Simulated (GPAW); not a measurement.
# Cost against accuracy in the optics of TiO2 (Anatase)

Aim: to see which settings the spectrum of TiO2 (Anatase) depends on, and what each costs.

Calculated with GPAW 26.7.0; DFT, PBE, plane-wave PAW (GPAW data sets), scalar-relativistic, RPA, optical limit.

### Step 1. The starting structure

Symmetry: I4_1/amd, No. 141, tetragonal system. Conventional cell: a = 3.784 Å, b = 3.784 Å, c = 9.515 Å, α = 90.00°, β = 90.00°, γ = 90.00°. Nearest to Ti lie 6 O at 1.93 to 1.98 Å. Nearest to O lie 3 Ti at 1.93 to 1.98 Å. Farther neighbours and most contacts between anions are not listed.

Structure file:

```
Ti O
1.0
    -1.89210    1.89210    4.75730
     1.89210   -1.89210    4.75730
     1.89210    1.89210   -4.75730
Ti O
2 4
Direct
  0.75000 0.25000 0.50000
  0.00000 0.00000 0.00000
  0.79190 0.79190 0.00000
  0.54190 0.04190 0.50000
  0.95810 0.45810 0.50000
  0.20810 0.20810 0.00000
```

### Step 2. Spectrum

The spectrum is a sum over vertical transitions between filled and empty bands at the fixed density, so many empty bands are needed.

The input, df.py:

```python
from gpaw.response.df import DielectricFunction

df = DielectricFunction('full.gpw', frequencies={'type': 'nonlinear', 'domega0': 0.03, 'omega2': 8},
                        ecut=50,
                        eta=0.15,
                        nbands=56,
                        eshift=0.4,
                        txt='df.txt')
for direction in ['x', 'z']:
    df.get_dielectric_function(xc='RPA', direction=direction, filename=f'df_{direction}.csv')
```

Launch:

```
$ OMP_NUM_THREADS=1 python df.py
```

Numbers of over 12 decimals in the logs are rounded to 6 here.

What it wrote:

```text
Using integrator: PointIntegrator
NonLinearFrequencyDescriptor(from 0.000 to 87.150 eV, 528 points)
Nonperiodic BCs:  [False False False]
Using integrator: PointIntegrator
NonLinearFrequencyDescriptor(from 0.000 to 87.150 eV, 528 points)
Nonperiodic BCs:  [False False False]

Calculating chi0 body with:
    Ground state adapter containing:
    Number of spins: 1
    Number of kpoints: 1331
    Number of irreducible kpoints: 126
    Number of completely occupied states: 24
    Number of partially occupied states: 24

    Linear response parametrization:
    q_c: [0.0, 0.0, 0.0]
[...]
Calculating chi0 optical extensions with:
    Ground state adapter containing:
    Number of spins: 1
    Number of kpoints: 1331
    Number of irreducible kpoints: 126
    Number of completely occupied states: 24
    Number of partially occupied states: 24

    Linear response parametrization:
    Number of frequency points: 528
    Planewave cutoff: 50.0
    Number of bands: 56
    Number of planewaves: 53
    Broadening (eta): 0.15
Integrating chi0 head and wings.

Symmetries of q_c:
    Direct symmetries (Uq -> q): 8
    Indirect symmetries (TUq -> q): 8
In total 16 allowed symmetries.

126 groups of equivalent kpoints. 90.533434% reduction.

Integral kind: spectral function wings
```

Run time: 2.1 min. Hardware: 1 thread of Arm Neoverse V1, shared host; peak memory 0.34 GiB.

This step gave:

| Quantity | Value |
| --- | --- |
| electronic dielectric constant ε∞, mean over x, y and z (by symmetry where fewer were run) | 5.590 |
| main peak of Im epsilon, first axis | 5.313 eV |

Values under the direct gap are tails of Lorentzian lines. Table of Im ε by photon energy; read off at these points:

| photon energy (eV) | E ∥ x | E ∥ z |
| --- | --- | --- |
| 0.00 | 0 | 0 |
| 0.50 | 0.0251 | 0.0198 |
| 1.00 | 0.0545 | 0.0427 |
| 1.50 | 0.0957 | 0.0731 |
| 2.00 | 0.167 | 0.121 |
| 2.50 | 0.356 | 0.212 |
| 3.00 | 1.53 | 0.471 |
| 3.50 | 2.71 | 2.25 |
| 4.00 | 5.63 | 6.31 |
| 4.50 | 7.62 | 6.32 |
| 4.61 | 7.78 | 7.03 |
| 4.65 | 7.75 | 7.13 |
| 5.00 | 6.65 | 4.73 |
| 5.32 | 7.82 | 3.63 |
| 5.50 | 7.41 | 3.00 |
| 6.00 | 5.01 | 3.29 |
| 6.50 | 4.11 | 3.32 |
| 7.00 | 4.76 | 3.30 |
| 7.50 | 5.57 | 4.46 |
| 7.73 | 5.98 | 5.68 |
| 8.00 | 4.74 | 6.79 |
| 8.50 | 3.51 | 7.93 |
| 8.58 | 3.39 | 8.09 |
| 9.00 | 2.89 | 5.93 |
| 9.50 | 2.40 | 6.05 |
| 10.00 | 1.94 | 3.14 |
| 10.50 | 1.44 | 1.67 |
| 11.00 | 1.23 | 1.12 |
| 11.50 | 1.11 | 0.770 |
| 12.00 | 0.995 | 0.580 |
| 12.50 | 1.08 | 0.713 |
| 13.00 | 0.925 | 0.569 |
| 13.50 | 0.824 | 0.592 |

### Step 3. Scissors of 0.8 eV

A scissors shift moves all empty bands up rigidly, as a cheap stand-in for the quasiparticle correction.

Edit df.py of step 2 so:

```diff
@@ -6,3 +6,3 @@
                         nbands=56,
-                        eshift=0.4,
+                        eshift=0.8,
                         txt='df.txt')
```

Launch:

```
$ OMP_NUM_THREADS=1 python df.py
```

What it wrote:

```text
Using integrator: PointIntegrator
NonLinearFrequencyDescriptor(from 0.000 to 87.150 eV, 528 points)
Nonperiodic BCs:  [False False False]
Using integrator: PointIntegrator
NonLinearFrequencyDescriptor(from 0.000 to 87.150 eV, 528 points)
Nonperiodic BCs:  [False False False]

Calculating chi0 body with:
    Ground state adapter containing:
    Number of spins: 1
    Number of kpoints: 1331
    Number of irreducible kpoints: 126
    Number of completely occupied states: 24
    Number of partially occupied states: 24

    Linear response parametrization:
    q_c: [0.0, 0.0, 0.0]
[...]
Calculating chi0 optical extensions with:
    Ground state adapter containing:
    Number of spins: 1
    Number of kpoints: 1331
    Number of irreducible kpoints: 126
    Number of completely occupied states: 24
    Number of partially occupied states: 24

    Linear response parametrization:
    Number of frequency points: 528
    Planewave cutoff: 50.0
    Number of bands: 56
    Number of planewaves: 53
    Broadening (eta): 0.15
Integrating chi0 head and wings.

Symmetries of q_c:
    Direct symmetries (Uq -> q): 8
    Indirect symmetries (TUq -> q): 8
In total 16 allowed symmetries.

126 groups of equivalent kpoints. 90.533434% reduction.

Integral kind: spectral function wings
```

The job ended after 2 min (1 thread; peak memory 0.34 GiB).

This step gave:

```
electronic dielectric constant ε∞, mean over x, y and z (by symmetry where fewer were run) : 5.309
main peak of Im epsilon, first axis                                                        : 5.714 eV
```

The runs together, line E ∥ x. The Im ε, E ∥ x by photon energy; read off at these points:

| photon energy (eV) | base run | scissors of 0.8 eV |
| --- | --- | --- |
| 0.00 | 0 | 0 |
| 0.50 | 0.0251 | 0.0194 |
| 1.00 | 0.0545 | 0.0414 |
| 1.50 | 0.0957 | 0.0701 |
| 2.00 | 0.167 | 0.113 |
| 2.50 | 0.356 | 0.195 |
| 3.00 | 1.53 | 0.454 |
| 3.50 | 2.71 | 2.05 |
| 4.00 | 5.63 | 3.30 |
| 4.50 | 7.62 | 6.62 |
| 4.61 | 7.78 | 7.19 |
| 5.00 | 6.65 | 7.78 |
| 5.32 | 7.82 | 6.72 |
| 5.50 | 7.41 | 6.97 |
| 5.71 | 6.70 | 7.82 |
| 6.00 | 5.01 | 7.10 |
| 6.50 | 4.11 | 4.58 |
| 7.00 | 4.76 | 4.11 |
| 7.50 | 5.57 | 5.13 |
| 7.73 | 5.98 | 5.77 |
| 8.00 | 4.74 | 5.81 |
| 8.15 | 4.32 | 5.97 |
| 8.50 | 3.51 | 4.44 |
| 9.00 | 2.89 | 3.38 |
| 9.50 | 2.40 | 2.61 |
| 10.00 | 1.94 | 2.38 |
| 10.50 | 1.44 | 1.80 |
| 11.00 | 1.23 | 1.37 |
| 11.50 | 1.11 | 1.20 |
| 12.00 | 0.995 | 1.07 |
| 12.50 | 1.08 | 1.02 |
| 13.00 | 0.925 | 1.06 |
| 13.50 | 0.824 | 0.920 |

ε∞ goes from 5.59 to 5.31 and the main peak goes from 5.31 to 5.71 eV, at about the same cost.

### Step 4. Scissors of 1.2 eV

Edit df.py of step 3 so:

```diff
@@ -6,3 +6,3 @@
                         nbands=56,
-                        eshift=0.8,
+                        eshift=1.2,
                         txt='df.txt')
```

Launch:

```
$ OMP_NUM_THREADS=1 python df.py
```

What it wrote:

```text
Using integrator: PointIntegrator
NonLinearFrequencyDescriptor(from 0.000 to 87.150 eV, 528 points)
Nonperiodic BCs:  [False False False]
Using integrator: PointIntegrator
NonLinearFrequencyDescriptor(from 0.000 to 87.150 eV, 528 points)
Nonperiodic BCs:  [False False False]

Calculating chi0 body with:
    Ground state adapter containing:
    Number of spins: 1
    Number of kpoints: 1331
    Number of irreducible kpoints: 126
    Number of completely occupied states: 24
    Number of partially occupied states: 24

    Linear response parametrization:
    q_c: [0.0, 0.0, 0.0]
[...]
Calculating chi0 optical extensions with:
    Ground state adapter containing:
    Number of spins: 1
    Number of kpoints: 1331
    Number of irreducible kpoints: 126
    Number of completely occupied states: 24
    Number of partially occupied states: 24

    Linear response parametrization:
    Number of frequency points: 528
    Planewave cutoff: 50.0
    Number of bands: 56
    Number of planewaves: 53
    Broadening (eta): 0.15
Integrating chi0 head and wings.

Symmetries of q_c:
    Direct symmetries (Uq -> q): 8
    Indirect symmetries (TUq -> q): 8
In total 16 allowed symmetries.

126 groups of equivalent kpoints. 90.533434% reduction.

Integral kind: spectral function wings
```

The job ended after 2 min (1 thread; peak memory 0.34 GiB).

Read-outs, printed or worked out from the files:

- electronic dielectric constant ε∞, mean over x, y and z (by symmetry where fewer were run): 5.065
- main peak of Im epsilon, first axis: 6.113 eV

The runs together, line E ∥ x. The Im ε, E ∥ x by photon energy; read off at these points:

| photon energy (eV) | base run | scissors of 1.2 eV |
| --- | --- | --- |
| 0.00 | 0 | 0 |
| 0.50 | 0.0251 | 0.0154 |
| 1.00 | 0.0545 | 0.0325 |
| 1.50 | 0.0957 | 0.0536 |
| 2.00 | 0.167 | 0.0830 |
| 2.50 | 0.356 | 0.130 |
| 3.00 | 1.53 | 0.226 |
| 3.50 | 2.71 | 0.610 |
| 4.00 | 5.63 | 2.50 |
| 4.50 | 7.62 | 3.79 |
| 4.61 | 7.78 | 4.18 |
| 5.00 | 6.65 | 7.17 |
| 5.32 | 7.82 | 7.68 |
| 5.50 | 7.41 | 7.66 |
| 6.00 | 5.01 | 7.53 |
| 6.12 | 4.53 | 7.83 |
| 6.50 | 4.11 | 6.75 |
| 7.00 | 4.76 | 4.39 |
| 7.50 | 5.57 | 4.32 |
| 7.73 | 5.98 | 4.63 |
| 8.00 | 4.74 | 5.59 |
| 8.50 | 3.51 | 5.97 |
| 9.00 | 2.89 | 4.22 |
| 9.50 | 2.40 | 3.30 |
| 10.00 | 1.94 | 2.45 |
| 10.50 | 1.44 | 2.34 |
| 11.00 | 1.23 | 1.73 |
| 11.50 | 1.11 | 1.34 |
| 12.00 | 0.995 | 1.16 |
| 12.50 | 1.08 | 1.03 |
| 13.00 | 0.925 | 1.04 |
| 13.50 | 0.824 | 1.02 |

ε∞ goes from 5.59 to 5.07 and the main peak goes from 5.31 to 6.11 eV, at about the same cost.

### Step 5. Scissors of 1.6 eV

Edit df.py of step 4 so:

```diff
@@ -6,3 +6,3 @@
                         nbands=56,
-                        eshift=1.2,
+                        eshift=1.6,
                         txt='df.txt')
```

Launch:

```
$ OMP_NUM_THREADS=1 python df.py
```

What it wrote:

```text
Using integrator: PointIntegrator
NonLinearFrequencyDescriptor(from 0.000 to 87.150 eV, 528 points)
Nonperiodic BCs:  [False False False]
Using integrator: PointIntegrator
NonLinearFrequencyDescriptor(from 0.000 to 87.150 eV, 528 points)
Nonperiodic BCs:  [False False False]

Calculating chi0 body with:
    Ground state adapter containing:
    Number of spins: 1
    Number of kpoints: 1331
    Number of irreducible kpoints: 126
    Number of completely occupied states: 24
    Number of partially occupied states: 24

    Linear response parametrization:
    q_c: [0.0, 0.0, 0.0]
[...]
Calculating chi0 optical extensions with:
    Ground state adapter containing:
    Number of spins: 1
    Number of kpoints: 1331
    Number of irreducible kpoints: 126
    Number of completely occupied states: 24
    Number of partially occupied states: 24

    Linear response parametrization:
    Number of frequency points: 528
    Planewave cutoff: 50.0
    Number of bands: 56
    Number of planewaves: 53
    Broadening (eta): 0.15
Integrating chi0 head and wings.

Symmetries of q_c:
    Direct symmetries (Uq -> q): 8
    Indirect symmetries (TUq -> q): 8
In total 16 allowed symmetries.

126 groups of equivalent kpoints. 90.533434% reduction.

Integral kind: spectral function wings
```

Wall time 2 min (1 thread); peak memory 0.34 GiB.

Numbers from this step:

```
electronic dielectric constant ε∞, mean over x, y and z (by symmetry where fewer were run) : 4.852
main peak of Im epsilon, first axis                                                        : 6.514 eV
```

The runs together, line E ∥ x. Im ε, E ∥ x against photon energy; read off at these points:

| photon energy (eV) | base run | scissors of 1.6 eV |
| --- | --- | --- |
| 0.00 | 0 | 0 |
| 0.50 | 0.0251 | 0.0125 |
| 1.00 | 0.0545 | 0.0261 |
| 1.50 | 0.0957 | 0.0423 |
| 2.00 | 0.167 | 0.0636 |
| 2.50 | 0.356 | 0.0947 |
| 3.00 | 1.53 | 0.147 |
| 3.50 | 2.71 | 0.263 |
| 4.00 | 5.63 | 0.875 |
| 4.50 | 7.62 | 2.57 |
| 4.61 | 7.78 | 2.51 |
| 5.00 | 6.65 | 4.15 |
| 5.32 | 7.82 | 6.79 |
| 5.50 | 7.41 | 7.39 |
| 6.00 | 5.01 | 7.24 |
| 6.50 | 4.11 | 7.83 |
| 7.00 | 4.76 | 6.31 |
| 7.50 | 5.57 | 4.26 |
| 7.73 | 5.98 | 4.10 |
| 8.00 | 4.74 | 4.56 |
| 8.50 | 3.51 | 5.81 |
| 8.89 | 3.13 | 5.97 |
| 9.00 | 2.89 | 5.81 |
| 9.50 | 2.40 | 4.00 |
| 10.00 | 1.94 | 3.22 |
| 10.50 | 1.44 | 2.40 |
| 11.00 | 1.23 | 2.30 |
| 11.50 | 1.11 | 1.64 |
| 12.00 | 0.995 | 1.31 |
| 12.50 | 1.08 | 1.13 |
| 13.00 | 0.925 | 0.999 |
| 13.50 | 0.824 | 1.07 |

ε∞ goes from 5.59 to 4.85 and the main peak goes from 5.31 to 6.51 eV, at about the same cost.

### Step 6. Scissors of 2 eV

The gap is opened by hand; the transitions move up and the static response falls.

Edit df.py of step 5 so:

```diff
@@ -6,3 +6,3 @@
                         nbands=56,
-                        eshift=1.6,
+                        eshift=2.0,
                         txt='df.txt')
```

Launch:

```
$ OMP_NUM_THREADS=1 python df.py
```

What it wrote:

```text
Using integrator: PointIntegrator
NonLinearFrequencyDescriptor(from 0.000 to 87.150 eV, 528 points)
Nonperiodic BCs:  [False False False]
Using integrator: PointIntegrator
NonLinearFrequencyDescriptor(from 0.000 to 87.150 eV, 528 points)
Nonperiodic BCs:  [False False False]

Calculating chi0 body with:
    Ground state adapter containing:
    Number of spins: 1
    Number of kpoints: 1331
    Number of irreducible kpoints: 126
    Number of completely occupied states: 24
    Number of partially occupied states: 24

    Linear response parametrization:
    q_c: [0.0, 0.0, 0.0]
[...]
Calculating chi0 optical extensions with:
    Ground state adapter containing:
    Number of spins: 1
    Number of kpoints: 1331
    Number of irreducible kpoints: 126
    Number of completely occupied states: 24
    Number of partially occupied states: 24

    Linear response parametrization:
    Number of frequency points: 528
    Planewave cutoff: 50.0
    Number of bands: 56
    Number of planewaves: 53
    Broadening (eta): 0.15
Integrating chi0 head and wings.

Symmetries of q_c:
    Direct symmetries (Uq -> q): 8
    Indirect symmetries (TUq -> q): 8
In total 16 allowed symmetries.

126 groups of equivalent kpoints. 90.533434% reduction.

Integral kind: spectral function wings
```

Wall time 2 min (1 thread); peak memory 0.33 GiB.

Numbers from this step:

```
electronic dielectric constant ε∞, mean over x, y and z (by symmetry where fewer were run) : 4.662
main peak of Im epsilon, first axis                                                        : 6.913 eV
```

The runs together, line E ∥ x. The Im ε, E ∥ x by photon energy; read off at these points:

| photon energy (eV) | base run | scissors of 2 eV |
| --- | --- | --- |
| 0.00 | 0 | 0 |
| 0.50 | 0.0251 | 0.0103 |
| 1.00 | 0.0545 | 0.0213 |
| 1.50 | 0.0957 | 0.0342 |
| 2.00 | 0.167 | 0.0504 |
| 2.50 | 0.356 | 0.0725 |
| 3.00 | 1.53 | 0.106 |
| 3.50 | 2.71 | 0.165 |
| 4.00 | 5.63 | 0.310 |
| 4.50 | 7.62 | 1.21 |
| 4.61 | 7.78 | 1.59 |
| 5.00 | 6.65 | 2.52 |
| 5.32 | 7.82 | 3.86 |
| 5.50 | 7.41 | 4.74 |
| 6.00 | 5.01 | 7.50 |
| 6.50 | 4.11 | 6.80 |
| 6.93 | 4.62 | 7.84 |
| 7.00 | 4.76 | 7.72 |
| 7.50 | 5.57 | 5.70 |
| 7.73 | 5.98 | 4.52 |
| 8.00 | 4.74 | 4.20 |
| 8.50 | 3.51 | 4.61 |
| 9.00 | 2.89 | 5.59 |
| 9.35 | 2.39 | 5.97 |
| 9.50 | 2.40 | 5.26 |
| 10.00 | 1.94 | 3.74 |
| 10.50 | 1.44 | 3.11 |
| 11.00 | 1.23 | 2.40 |
| 11.50 | 1.11 | 2.15 |
| 12.00 | 0.995 | 1.54 |
| 12.50 | 1.08 | 1.26 |
| 13.00 | 0.925 | 1.12 |
| 13.50 | 0.824 | 0.991 |

ε∞ goes from 5.59 to 4.66 and the main peak goes from 5.31 to 6.91 eV, at about the same cost.

### Step 7. The ladder

Times are for 1 thread of Arm Neoverse V1, shared host. The series side by side:

| no. | run | electronic dielectric constant ε∞, mean over x, y and z (by symmetry where fewer were run) | main peak of Im epsilon, first axis (eV) | time | memory (GiB) |
| --- | --- | --- | --- | --- | --- |
| 1 | scissors | 5.590 | 5.313 | 2.1 min | 0.34 |
| 2 | scissors of 0.8 eV | 5.309 | 5.714 | 2 min | 0.34 |
| 3 | scissors of 1.2 eV | 5.065 | 6.113 | 2 min | 0.34 |
| 4 | scissors of 1.6 eV | 4.852 | 6.514 | 2 min | 0.34 |
| 5 | scissors of 2 eV | 4.662 | 6.913 | 2 min | 0.33 |

### Step 8. Results

| Item | Value |
| --- | --- |
| electronic dielectric constant ε∞, mean over x, y and z (by symmetry where fewer were run) (RPA) | 5.59 |
| main peak of Im epsilon, first axis | 5.31 eV |

**Reading.** ε∞ moves most in “scissors of 2 eV” (-17 %), “scissors of 1.6 eV” (-13 %) and “scissors of 1.2 eV” (-9 %). Local fields change the static value along x from 5.85 to 5.72 (-2 %). Across the runs of step 7 the electronic dielectric constant ε∞, mean over x, y and z (by symmetry where fewer were run) runs from 4.66 (scissors of 2 eV) to 5.59 (scissors). Excitons and phonon-assisted transitions are missing. The sum runs over mesh points, so small or evenly spaced maxima can still be ripples of the mesh. In this version of GPAW the matrix elements of the optical limit are incomplete, which can lower ε − 1 by up to a tenth where first-row anions or d states rule, and shift it by more in d metals.

[Machine, clock and banner lines and Python warnings are left out of the logs.]

[Logs are printed without paths, hosts, clocks, repeated set-up lines and the standing remarks that a program may print on its own settings, such as how far it seeks lower states.]

[Hosts, paths, dates, database ids (printed as entryN), source tags and the programs' standing remarks are cut or masked in the printed files.]
